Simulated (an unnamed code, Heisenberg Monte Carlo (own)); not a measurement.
## VF3: the spin model worked by hand

Task: from a short table of exchange couplings for VF3, derive the molecular field and what follows from it.

Method: PBEsol with U = 3.2 eV on V d; plane-wave spin-polarised DFT, collinear, default PAW files, exchange couplings from one run's states, in the unnamed code.

In doubt: couplings from runs with rigid moments are approximate, which bears on exchange couplings and what follows from them.

**1. Starting point**

It takes space group P-1 (No. 2, triclinic). Conventional cell: a = 5.052 Å, b = 5.059 Å, c = 5.302 Å, α = 62.15°, β = 62.09°, γ = 60.49°. Nearest to V lie 6 F at 1.92 to 1.97 Å. Nearest to V lie 6 F at 1.92 to 1.96 Å. Nearest to F lie 2 V at 1.92 to 1.97 Å. Nearest to F lie 2 V at 1.93 to 1.95 Å. Nearest to F lie 2 V at 1.92 to 1.96 Å. Farther neighbours and most contacts between anions are not listed.

**2. What the run gave**

input.yaml

```yaml
crystal:
  lattice:
    - [5.0519641509, 0.0, 0.0]
    - [2.4921548904, 4.402230155, 0.0]
    - [2.481607343, 1.4412332161, 4.4586518345]
  atoms:
    - { symbol: V, position: [0.5, 0.5, 0.5], spin: 1.5 }
    - { symbol: V, position: [0.0, 0.0, 0.0], spin: 1.5 }
    - { symbol: F, position: [0.75817497, 0.12438178, 0.74723649] }
    - { symbol: F, position: [0.86893019, 0.62981377, 0.25116596] }
    - { symbol: F, position: [0.37397564, 0.74202709, 0.75383495] }
    - { symbol: F, position: [0.24182503, 0.87561822, 0.25276351] }
    - { symbol: F, position: [0.13106981, 0.37018623, 0.74883404] }
    - { symbol: F, position: [0.62602436, 0.25797291, 0.24616505] }
magnetization:
  spin_polarized: true
kpoints:
  mp_grid: { grid: [8, 8, 8] }
  band_path:
    path:
      - [0.0, 0.0, 0.0]
      - [0.0, 0.0, -0.5]
      - [0.0, -0.5, 0.0]
      - [0.0, 0.0, 0.0]
      - [-0.5, 0.0, 0.0]
      - [-0.5, -0.5, -0.5]
      - [0.0, 0.0, 0.0]
    npoints: 11
hamiltonian:
  xc: pbesol
  hubbard:
    sites: [{ species: V, l: d, u_eff: 3.2, starting_ns: occupation_matrices }]
    projectors: ortho-atomic
scf:
  occupations: { method: fermi_dirac, width: 0.05 }
  lower_state_search: "off"
output:
  write_bands: true
  eigenstates:
    nscf_kmesh: { grid: [10, 10, 10] }
    top_band: c68
    exchange_couplings: { magnetic: [{ species: V }] }
checkpoint:
  read: ground.run
```

The run is started by

```bash
$ dft run input.yaml --threads 4 --pin off --max-ram 8192MiB --backend cpu --events-out ev --progress --plain --runs-dir out
```

Numbers of over 12 decimals in the logs are rounded to 6 here.

Log:

```text
[...]
k-point 0 ↑: bands = [... 30 lower, 1.6849, 1.7482, 3.4162, 3.5159, 4.6363, 4.8562, 6.4897, 7.2449, ... 6 higher]
  k-point 1 ↑: bands = [... 30 lower, 1.6912, 1.7600, 3.5507, 3.6360, 4.6467, 4.8505, 6.5244, 7.2109, ... 6 higher]
  k-point 2 ↑: bands = [... 30 lower, 1.6989, 1.7416, 3.8489, 3.9087, 4.6471, 4.8104, 6.6107, 7.1182, ... 6 higher]
  k-point 259 ↓: bands = [... 30 lower, 1.6918, 1.7037, 8.1364, 8.1489, 9.3096, 9.3240, 9.3413, 9.3445, ... 6 higher]
Occupation matrices written to <dir>
[key lines of the parts left out:]
SCF converged after 10 iterations
Magnetization: 4.0000 μB (36.0000 up, 32.0000 down)
Free energy (F): -10575.659230 eV
Fermi energy:    5.687167 eV
```

It took 4.2 min on 4 threads of Arm Neoverse V2, shared host; peak memory 4.2 GiB.

No rotation is typed; constrained moments failed or did not fit here, and the run fell back to rigid ones.

This run about the ferromagnetic state, at rigid moments, gave the couplings below. The convention is E = −Σ J_ij e_i·e_j over ordered pairs of unit vectors, so every pair counts twice and J > 0 favours parallel moments. The V atoms that carry the moments see the same couplings, so one of them stands for all; s is +1 for neighbours whose moment is parallel in this state and −1 for opposed ones.

| distance (Å) | neighbours z | s | J (meV) |
| --- | --- | --- | --- |
| 3.68 | 2 | +1 | 1.58 |
| 3.68 | 2 | +1 | 1.66 |
| 3.68 | 2 | +1 | 0.431 |
| 5.05 | 2 | +1 | -0.00945 |
| 5.06 | 2 | +1 | -0.0192 |
| 5.09 | 2 | +1 | -0.0169 |

Shells beyond 5.09 Å are left out: from this cut on the running sum stays, over the next shells, within 2.5 % of the sum out to 11.9 Å, so closeness to the program's value is partly built in; the exercise shows the formula.

**3. The molecular field**

In mean field each spin sees h = 2 J₀ m along its own direction, with J₀ = Σ z s J (the 2 comes from counting each pair twice). For classical unit spins m = coth x − 1/x with x = h/k_BT, which is x/3 for small x, so order sets in at k_BT = 2 J₀/3.

| distance (Å) | z × s × J | term (meV) | running J₀ (meV) | 2 J₀/3k_B (K) |
| --- | --- | --- | --- | --- |
| 3.68 | 2 × (+1) × (1.58) | 3.16 | 3.16 | 24.4 |
| 3.68 | 2 × (+1) × (1.66) | 3.32 | 6.48 | 50.1 |
| 3.68 | 2 × (+1) × (0.431) | 0.862 | 7.34 | 56.8 |
| 5.05 | 2 × (+1) × (-0.00945) | -0.0189 | 7.32 | 56.7 |
| 5.06 | 2 × (+1) × (-0.0192) | -0.0384 | 7.28 | 56.4 |
| 5.09 | 2 × (+1) × (-0.0169) | -0.0338 | 7.25 | 56.1 |

With k_B = 0.08617 meV/K: T = 2 × 7.251 / (3 × 0.08617) = 56.1 K. The program, summing all shells, gives 54.6 K.

**4. Energies of other orders**

The energy of a collinear order is −Σ z s J a spin, with the signs s of that order. Summed by program over every pair out to 11.9 Å, against the free energies of self-consistent runs at a smearing of 0.05 eV (meV a magnetic atom, above «ferro ++»; q in fractions of the reciprocal vectors of the smallest cell):

| typed order | from the couplings | self-consistent | largest moment (μB) |
| --- | --- | --- | --- |
| antiferro q=(1/2,1/2,0) +−−+ | 1.36 | 1.30 | 1.52 |
| antiferro q=(1/2,1/2,1/2) +−+− | 7.04 | 6.73 | 1.51 |
| antiferro q=(0,1/2,0) +−+− | 7.01 | 6.73 | 1.51 |
| antiferro q=(0,0,1/2) +−+− | 6.99 | 6.74 | 1.51 |
| antiferro +− | 14.7 | 11.9 | 1.50 |

**5. Outcome**

| Quantity | Value |
| --- | --- |
| J₀ from the table | 7.25 meV |
| mean-field temperature by hand | 56.1 K |
| mean-field temperature of the program | 54.6 K |

What this shows: The table gives J₀ = 7.25 meV and a mean-field temperature of 56.1 K, 2.7 % from the program's value. Summed by distance, the neighbours at 3.68 Å support the order most, with 7.34 meV. The couplings miss the energies of the other orders by up to 23 %; leaving out the last 1 Å of pairs moves the sums by under 0.01 meV. Fluctuations lower the estimate: 31.6 K by Tyablikov, 35.3 K by Monte Carlo (own code), smoothed heat-capacity peak and 38.7 K by its susceptibility peak, against 54.6 K in mean field.

**Limits.** In sibling runs with other settings (the Hubbard U; 3 of 3 at rigid moments) the mean-field temperature, where this order stays the lowest by its couplings, runs from 91.3 to 453 K. This exercise is set only for crystals whose listed pairs give the program's mean-field value within 4 %, so that agreement is no test of the method. Temperatures are for classical spins of fixed length. Couplings at rigid moments can miss size and sign. The cell is a computed entry of a database, at its computed volume; whether it is the phase that this substance takes at low temperature was not checked, so the results belong to this structure alone. The program's own search for lower states was off in the run that this rests on.

[Logs and program files are shortened in this print: banners, set-up blocks, solver, clock and traceback lines can be left out without a mark of their own.]

[Logs are printed without paths, hosts, clocks, repeated set-up lines and the standing remarks that a program may print on its own settings, such as how far it seeks lower states.]

[Hosts, paths, dates, database ids (printed as entryN), source tags and the programs' standing remarks are cut or masked in the printed files.]

[Where a cell is said to come from a database of computed structures, the database is the Materials Project.]
